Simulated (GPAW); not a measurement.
# Cost against accuracy in the optics of Mg2Ge

Aim: to see which settings the spectrum of Mg2Ge depends on, and what each costs. The cell comes from an older database entry, whose edges can differ from later determinations, mostly by under a per cent.

Program: GPAW 26.7.0. Level of theory: DFT, RPBE, plane-wave PAW (GPAW data sets), scalar-relativistic, RPA, optical limit. Results are calculated unless marked as measured.

The database entry behind the starting cell differs from later determinations by our own check (0.1 to 0.3 % short, probably kX units), so it need not match the best structure at ambient conditions.

## Step 1: Starting point

The structure is cubic, space group Fm-3m (No. 225). Conventional cell: a = 6.378 Å, b = 6.378 Å, c = 6.378 Å, α = 90.00°, β = 90.00°, γ = 90.00°. Nearest to Ge lie 8 Mg at 2.76 Å. Nearest to Mg lie 4 Ge at 2.76 Å. Farther neighbours are not listed.

## Step 2: Ground state

First the ground state: is it a metal or has it a gap?

This step: DFT, RPBE, plane-wave PAW (GPAW data sets), scalar-relativistic, ground state (GPAW 26.7.0).

File gs.py:

```python
from ase import Atoms
from ase.dft.bandgap import bandgap
from gpaw import GPAW, PW, FermiDirac

atoms = Atoms(['Ge', 'Mg', 'Mg'],
              cell=[[0.00000000, 3.18900000, 3.18900000],
                    [3.18900000, 0.00000000, 3.18900000],
                    [3.18900000, 3.18900000, 0.00000000]],
              scaled_positions=[[0.00000000, 0.00000000, 0.00000000],
                                [0.75000000, 0.75000000, 0.75000000],
                                [0.25000000, 0.25000000, 0.25000000]],
              pbc=[True, True, True])
atoms.calc = GPAW(mode=PW(500), xc='RPBE', kpts={'size': (6, 6, 6), 'gamma': True},
                  occupations=FermiDirac(0.05), maxiter=150, txt='gs.txt')
print('energy (eV)', atoms.get_potential_energy())
print('Fermi level (eV)', atoms.calc.get_fermi_level())
print('valence electrons', atoms.calc.get_number_of_electrons())
print('gap (eV)', bandgap(atoms.calc, output=None)[0])
print('direct gap (eV)', bandgap(atoms.calc, direct=True, output=None)[0])
atoms.calc.write('gs.gpw')
```

Launch:

```
$ OMP_NUM_THREADS=1 python gs.py
```

Numbers of over 12 decimals in the logs are rounded to 6 here.

Output:

```text
__  _  _
 | _ |_)|_||  |
 |__||  | ||/\| - 26.7.0

Versions:
  Python: 3.12.14
  ASE:    3.29.0
  Numpy:  2.5.5
  Scipy:  1.18.1
  Libxc:  7.0.0

Input parameters:
  mode=PW(ecut=500.0),
  kpts=MonkhorstPack(size=(6, 6, 6), gamma=True),
  maxiter=150,
  occupations=Occupations(name='fermi-dirac', width=0.05, fixmagmom=False),
  xc=XC(name='RPBE')

Diagonalizing LCAO Hamiltonian
Converting LCAO to pw mode

[...]
|         17 |        11.775 |     0.000 |
|         18 |        11.775 |     0.000 |

Gap: 0.148 eV
Transition (v -> c):
  (s=0, k=0, n=11, [0.00, 0.00, 0.00]) -> (s=0, k=12, n=12, [0.50, 0.50, 0.00])
Direct/indirect transitions are different
Direct gap: 1.180 eV
Transition at: (s=0, k=0, n=11, [0.00, 0.00, 0.00])

--- standard output ---
energy (eV) -7.759653
Fermi level (eV) 4.724971
valence electrons 24.0
gap (eV) 0.148489
direct gap (eV) 1.179841
[key lines of the parts left out:]
Converged in 11 steps
Free energy:      -7.760374
dipole moment: (-20.732413, -20.732413, -20.732413)  # |e|*Ang
```

Wall time 12 s (1 thread of Arm Neoverse V1, shared host); peak memory 0.15 GiB.

Read-outs, printed or worked out from the files:

```
energy       : -7.760 eV
Fermi energy : 4.725 eV
electrons    : 24
```

The gap, 0.15 eV, is so small that the occupations stay smeared, and the carriers that the smearing makes get a Drude term.

## Step 3: Bands for the response

The response needs many more empty bands than the density does.

This step: DFT, RPBE, plane-wave PAW (GPAW data sets), scalar-relativistic, bands at fixed density (GPAW 26.7.0).

File nscf.py:

```python
from ase.dft.bandgap import bandgap
from gpaw import GPAW, FermiDirac

calc = GPAW('gs.gpw').fixed_density(kpts={'size': (12, 12, 12), 'gamma': True}, nbands=50, convergence={'bands': 44},
                                    occupations=FermiDirac(0.05), txt='nscf.txt')
print('gap (eV)', bandgap(calc, output=None)[0])
print('direct gap (eV)', bandgap(calc, direct=True, output=None)[0])
print('top band over the Fermi level (eV)', min(calc.get_eigenvalues(kpt=k)[43] for k in range(len(calc.get_ibz_k_points()))) - calc.get_fermi_level())
calc.write('full.gpw', mode='all')
```

Launch:

```
$ OMP_NUM_THREADS=1 python nscf.py
```

Output:

```text
Diagonalizing LCAO Hamiltonian
Converting LCAO to pw mode
convergence criteria:
- Maximum integral of absolute [eigenst]ate change: 4e-08 eV^2 / valence electron
maximum number of iterations: 150

SCF iterations
|iter     |      energy | eigst |  dens |
|iter:   1||             | +3.72 |       |
|iter:   2||             | +2.52 |       |
|iter:   3||             | +1.99 |       |
[...]
|iter:  13||             | -6.18 |       |
|iter:  14||             | -7.04 |       |
|iter:  15||             | -7.57c|       |
SCF steps: 15
  __  _  _
 | _ |_)|_||  |
 |__||  | ||/\| - 26.7.0

Versions:
  Python: 3.12.14
  ASE:    3.29.0
  Numpy:  2.5.5
  Scipy:  1.18.1
  Libxc:  7.0.0

Input parameters:
  mode=PW(ecut=500.0),
  convergence={'bands': 44},
  gpts=array([24, 24, 24]),
  kpts=MonkhorstPack(size=(12, 12, 12), gamma=True),
  maxiter=150,
  nbands=50,
  occupations=Occupations(name='fermi-dirac', width=0.05, fixmagmom=False),
  parallel={},
  xc=XC(name='RPBE')

--- standard output ---
gap (eV) 0.148489
direct gap (eV) 1.179841
top band over the Fermi level (eV) 27.919651
```

Run time: 2.7 min. Hardware: 1 thread; peak memory 0.27 GiB.

## Step 4: Dielectric function, RPA

Local fields let the induced charge screen the field inside the cell, which as a rule lowers ε, most along directions where the density is uneven.

This step: DFT, RPBE, plane-wave PAW (GPAW data sets), scalar-relativistic, RPA, optical limit (GPAW 26.7.0).

File df.py:

```python
from gpaw.response.df import DielectricFunction

df = DielectricFunction('full.gpw', frequencies={'type': 'nonlinear', 'domega0': 0.03, 'omega2': 8},
                        ecut=80,
                        eta=0.2,
                        nbands=44,
                        rate=0.1,
                        txt='df.txt')
for direction in ['x']:
    df.get_dielectric_function(xc='RPA', direction=direction, filename=f'df_{direction}.csv')
```

Launch:

```
$ OMP_NUM_THREADS=1 python df.py
```

Output:

```text
Using integrator: PointIntegrator
NonLinearFrequencyDescriptor(from 0.000 to 107.836 eV, 547 points)
Nonperiodic BCs:  [False False False]
Using integrator: PointIntegrator
NonLinearFrequencyDescriptor(from 0.000 to 107.836 eV, 547 points)
Nonperiodic BCs:  [False False False]
Using integrator: PointIntegrator

Calculating chi0 body with:
    Ground state adapter containing:
    Number of spins: 1
    Number of kpoints: 1728
    Number of irreducible kpoints: 72
    Number of completely occupied states: 9
    Number of partially occupied states: 14

[...]
Integral kind: spectral function wings

Calculating drude chi0 with:
    Number of frequency points:547
    Plasma frequency decay rate: 0.1 eV

    Ground state adapter containing:
    Number of spins: 1
    Number of kpoints: 1728
    Number of irreducible kpoints: 72
    Number of completely occupied states: 9
    Number of partially occupied states: 14

Symmetries of q_c:
    Direct symmetries (Uq -> q): 48
    Indirect symmetries (TUq -> q): 0
In total 48 allowed symmetries.

72 groups of equivalent kpoints. 95.833333% reduction.

Integral kind: intraband
Plasma frequency:
[[0.31+0.j 0.  +0.j 0.  -0.j]
 [0.  +0.j 0.31+0.j 0.  -0.j]
 [0.  -0.j 0.  -0.j 0.31+0.j]]
```

It took 31 s on 1 thread; peak memory 0.53 GiB.

This step gave:

* centre of weight of the strongest loss peak in the window: 12.74 eV

Sum at mesh points, not converged in k. Im ε, E ∥ x against photon energy; read off at these points:

photon energy (eV), Im ε, E ∥ x and a bar:
```
      1.0        1.4 #
      2.0       12.1 #############
      2.7       27.4 ##############################
      3.0       23.9 ##########################
      4.0       10.1 ###########
      5.0        6.1 #######
      6.0        2.8 ###
      7.0        1.6 ##
      8.0        1.1 #
      9.0        0.6 #
     10.0        0.4 
     11.0        0.3 
     12.0        0.2 
     13.0        0.2 
     14.0        0.2 
     15.0        0.2 
     16.0        0.2 
     17.0        0.1 
     18.0        0.1 
     19.0        0.1 
     20.0        0.2 
     21.0        0.1 
     22.0        0.1 
     23.0        0.1 
     24.0        0.1
```

The Im ε, E ∥ x has its highest peak at 2.70 eV. 

## Step 5: Local-field cutoff, 15 eV

Local fields come from the short-wavelength part of the response; the cutoff sets how many plane waves describe it.

df.py: that of step 4 with these lines changed.

```diff
@@ -3,3 +3,3 @@
 df = DielectricFunction('full.gpw', frequencies={'type': 'nonlinear', 'domega0': 0.03, 'omega2': 8},
-                        ecut=80,
+                        ecut=15,
                         eta=0.2,
```

Launch:

```
$ OMP_NUM_THREADS=1 python df.py
```

Output:

```text
Using integrator: PointIntegrator
NonLinearFrequencyDescriptor(from 0.000 to 107.836 eV, 547 points)
Nonperiodic BCs:  [False False False]
Using integrator: PointIntegrator
NonLinearFrequencyDescriptor(from 0.000 to 107.836 eV, 547 points)
Nonperiodic BCs:  [False False False]
Using integrator: PointIntegrator

Calculating chi0 body with:
    Ground state adapter containing:
    Number of spins: 1
    Number of kpoints: 1728
    Number of irreducible kpoints: 72
    Number of completely occupied states: 9
    Number of partially occupied states: 14

[...]
Integral kind: spectral function wings

Calculating drude chi0 with:
    Number of frequency points:547
    Plasma frequency decay rate: 0.1 eV

    Ground state adapter containing:
    Number of spins: 1
    Number of kpoints: 1728
    Number of irreducible kpoints: 72
    Number of completely occupied states: 9
    Number of partially occupied states: 14

Symmetries of q_c:
    Direct symmetries (Uq -> q): 48
    Indirect symmetries (TUq -> q): 0
In total 48 allowed symmetries.

72 groups of equivalent kpoints. 95.833333% reduction.

Integral kind: intraband
Plasma frequency:
[[0.31+0.j 0.  +0.j 0.  -0.j]
 [0.  +0.j 0.31+0.j 0.  -0.j]
 [0.  -0.j 0.  -0.j 0.31+0.j]]
```

Run time: 27 s. Hardware: 1 thread; peak memory 0.22 GiB.

Numbers from this step:

```
centre of weight of the strongest loss peak in the window : 12.70 eV
```

The local-field cutoff is low, so local fields may not be converged.

The runs together. The Im ε by photon energy; read off at these points:

| photon energy (eV) | base run | local-field cutoff, 15 eV |
| --- | --- | --- |
| 1.0 | 1.36 | 1.49 |
| 2.0 | 12.1 | 13.7 |
| 2.7 | 27.4 | 28.9 |
| 3.0 | 23.9 | 24.2 |
| 4.0 | 10.1 | 9.66 |
| 5.0 | 6.14 | 5.97 |
| 6.0 | 2.82 | 2.73 |
| 7.0 | 1.63 | 1.59 |
| 8.0 | 1.12 | 1.07 |
| 9.0 | 0.619 | 0.597 |
| 10.0 | 0.415 | 0.387 |
| 11.0 | 0.270 | 0.260 |
| 12.0 | 0.237 | 0.224 |
| 13.0 | 0.165 | 0.162 |
| 14.0 | 0.175 | 0.170 |
| 15.0 | 0.186 | 0.178 |
| 16.0 | 0.167 | 0.158 |
| 17.0 | 0.127 | 0.128 |
| 18.0 | 0.129 | 0.127 |
| 19.0 | 0.126 | 0.124 |
| 20.0 | 0.152 | 0.150 |
| 21.0 | 0.126 | 0.122 |
| 22.0 | 0.105 | 0.106 |
| 23.0 | 0.0893 | 0.0900 |
| 24.0 | 0.0716 | 0.0748 |

The centre of weight of the strongest loss peak stays at 12.7 eV, at about the same cost with the bands' step included (this step alone took 27 s, against 31 s).

## Step 6: Broadening, 0.3 eV

The broadening is typed; it stands in for lifetimes and for the finite mesh, and it sets peak heights.

df.py: that of step 5 with these lines changed.

```diff
@@ -3,4 +3,4 @@
 df = DielectricFunction('full.gpw', frequencies={'type': 'nonlinear', 'domega0': 0.03, 'omega2': 8},
-                        ecut=15,
-                        eta=0.2,
+                        ecut=80,
+                        eta=0.3,
                         nbands=44,
```

Launch:

```
$ OMP_NUM_THREADS=1 python df.py
```

Output:

```text
Using integrator: PointIntegrator
NonLinearFrequencyDescriptor(from 0.000 to 107.836 eV, 547 points)
Nonperiodic BCs:  [False False False]
Using integrator: PointIntegrator
NonLinearFrequencyDescriptor(from 0.000 to 107.836 eV, 547 points)
Nonperiodic BCs:  [False False False]
Using integrator: PointIntegrator

Calculating chi0 body with:
    Ground state adapter containing:
    Number of spins: 1
    Number of kpoints: 1728
    Number of irreducible kpoints: 72
    Number of completely occupied states: 9
    Number of partially occupied states: 14

[...]
Integral kind: spectral function wings

Calculating drude chi0 with:
    Number of frequency points:547
    Plasma frequency decay rate: 0.1 eV

    Ground state adapter containing:
    Number of spins: 1
    Number of kpoints: 1728
    Number of irreducible kpoints: 72
    Number of completely occupied states: 9
    Number of partially occupied states: 14

Symmetries of q_c:
    Direct symmetries (Uq -> q): 48
    Indirect symmetries (TUq -> q): 0
In total 48 allowed symmetries.

72 groups of equivalent kpoints. 95.833333% reduction.

Integral kind: intraband
Plasma frequency:
[[0.31+0.j 0.  +0.j 0.  -0.j]
 [0.  +0.j 0.31+0.j 0.  -0.j]
 [0.  -0.j 0.  -0.j 0.31+0.j]]
```

It took 31 s on 1 thread; peak memory 0.53 GiB.

This step gave:

```
centre of weight of the strongest loss peak in the window : 12.73 eV
```

The runs together. Table of Im ε by photon energy; read off at these points:

| photon energy (eV) | base run | broadening, 0.3 eV |
| --- | --- | --- |
| 0.50 | 0.609 | 0.794 |
| 1.00 | 1.36 | 1.80 |
| 1.50 | 3.66 | 4.59 |
| 2.00 | 12.1 | 12.0 |
| 2.50 | 24.2 | 21.7 |
| 2.70 | 27.4 | 23.8 |
| 3.00 | 23.9 | 22.3 |
| 3.50 | 19.7 | 18.2 |
| 4.00 | 10.1 | 10.6 |
| 4.50 | 6.96 | 7.29 |
| 5.00 | 6.14 | 5.98 |
| 5.50 | 4.39 | 4.46 |
| 6.00 | 2.82 | 3.09 |
| 6.50 | 2.43 | 2.46 |
| 7.00 | 1.63 | 1.78 |
| 7.50 | 1.56 | 1.57 |
| 8.00 | 1.12 | 1.18 |
| 8.50 | 0.747 | 0.833 |
| 9.00 | 0.619 | 0.674 |
| 9.50 | 0.508 | 0.556 |
| 10.00 | 0.415 | 0.454 |
| 10.50 | 0.337 | 0.370 |
| 11.00 | 0.270 | 0.304 |
| 11.50 | 0.253 | 0.275 |
| 12.00 | 0.237 | 0.252 |
| 12.50 | 0.189 | 0.209 |
| 13.00 | 0.165 | 0.185 |
| 13.50 | 0.152 | 0.173 |
| 14.00 | 0.175 | 0.187 |
| 14.50 | 0.198 | 0.202 |
| 15.00 | 0.186 | 0.190 |
| 15.50 | 0.152 | 0.165 |
| 16.00 | 0.167 | 0.170 |
| 16.50 | 0.140 | 0.149 |
| 17.00 | 0.127 | 0.136 |
| 17.50 | 0.130 | 0.137 |
| 18.00 | 0.129 | 0.134 |
| 18.50 | 0.122 | 0.129 |
| 19.00 | 0.126 | 0.132 |
| 19.50 | 0.138 | 0.141 |
| 20.00 | 0.152 | 0.150 |
| 20.50 | 0.142 | 0.143 |
| 21.00 | 0.126 | 0.128 |
| 21.50 | 0.117 | 0.118 |
| 22.00 | 0.105 | 0.109 |
| 22.50 | 0.105 | 0.105 |
| 23.00 | 0.0893 | 0.0918 |
| 23.50 | 0.0748 | 0.0788 |
| 24.00 | 0.0716 | 0.0730 |
| 24.50 | 0.0585 | 0.0635 |

The centre of weight of the strongest loss peak stays at 12.7 eV, at about the same cost with the bands' step included (this step alone took 31 s, against 31 s).

The Im ε (base run) has its highest peak at 2.70 eV. 

## Step 7: Cost and result

Times include the step that made the bands; memory is that of the last step alone.

Times are for 1 thread of Arm Neoverse V1, shared host. Results by setting:

| no. | run | centre of weight of the strongest loss peak in the window (eV) | time | memory (GiB) |
| --- | --- | --- | --- | --- |
| 1 | dielectric function, RPA | 12.74 | 3.2 min | 0.53 |
| 2 | local-field cutoff, 15 eV | 12.70 | 3.1 min | 0.22 |
| 3 | broadening, 0.3 eV | 12.73 | 3.2 min | 0.53 |

## Step 8: Summary of results

```
centre of weight of the strongest loss peak in the window, first axis : 12.7 eV
```

**Reading.** The centre of weight of the loss peak changes by under 1 % in “local-field cutoff, 15 eV” and “broadening, 0.3 eV”. The carriers' damping of 0.1 eV is typed, not computed; it shapes the response at the lowest energies. The gap is so small that the smearing puts carriers across it; at a true gap they would be absent, and excitons are missing too. GPAW's carrier term has the form −ωp²/(ω + i·rate)², which damps like twice the rate and fails at low energy, so the curves leave the lowest energies out. In the base run the sum runs over mesh points 0.14 Å⁻¹ apart with no interpolation, so peaks are partly noise of the mesh, and the Drude plasma energy, a sum over the Fermi surface, isn't converged.

[Machine, clock and banner lines and Python warnings are left out of the logs.]

[Logs are printed without paths, hosts, clocks, repeated set-up lines and the standing remarks that a program may print on its own settings, such as how far it seeks lower states.]

[Hosts, paths, dates, database ids (printed as entryN), source tags and the programs' standing remarks are cut or masked in the printed files.]
